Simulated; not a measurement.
In doubt: one-shot GW on d or f shells is unsure, so the values of those runs are not to be relied on.

Rows from a G0W0 calculation on CuBiP2Se6 (layers cut from the bulk crystal) (G0W0 on PBEsol, plane waves, PAW; 3×3×1 mesh, 360 empty bands, screening to 28 eV), in eV. Spin-orbit coupling is left out.

| row | k | band | start | Σx | Σc at the solution | Vxc |
| --- | --- | --- | --- | --- | --- | --- |
| A | (0.333, 0.333, 0.000) | c2 | -3.666 | -8.986 | -3.250 | -12.938 |
| B | (0.333, 0.333, 0.000) | c1 | -3.976 | -12.030 | -2.561 | -15.202 |
| C | (0.000, 0.333, 0.000) | v1 | -5.091 | -29.802 | 4.105 | -25.105 |
| D | (0.000, 0.333, 0.000) | c2 | -3.252 | -10.367 | -3.364 | -14.458 |
| E | (0.333, 0.333, 0.000) | v1 | -5.244 | -31.414 | 4.586 | -26.164 |
| F | (0.000, 0.333, 0.000) | c1 | -3.435 | -10.823 | -3.146 | -14.700 |

**Question.** Give the quasiparticle energies and the shift of each level.

The quasiparticle equation reads E = start + Σx + Σc(E) − Vxc.

| row | E (eV) | shift (eV) |
| --- | --- | --- |
| A | -2.964 | +0.702 |
| B | -3.365 | +0.611 |
| C | -5.684 | −0.592 |
| D | -2.525 | +0.727 |
| E | -5.908 | −0.664 |
| F | -2.704 | +0.731 |

The gap over the computed points goes from 0.89 eV to 2.32 eV.

Limits: not at the basis limit; coarse mesh for a sheet; d shell near the gap, gap tends to lie low; no spin-orbit coupling.

Measured cost: 3.7 min on 4 threads of Arm Neoverse V1, shared host (G0W0, PBEsol, CuBiP2Se6, 10 atoms, k-mesh 3×3×1, cutoff 420 eV, 360 empty bands, screening cutoff 28 eV, contour deformation).

[Runs of the session that timed out or met a known fault of the program may be left out.]

[Cells called generated may have been cut or substituted from an entry of the Crystallography Open Database or the Materials Project.]

[Hosts, paths, dates, database ids (printed as entryN), source tags and the programs' standing remarks are cut or masked in the printed files.]
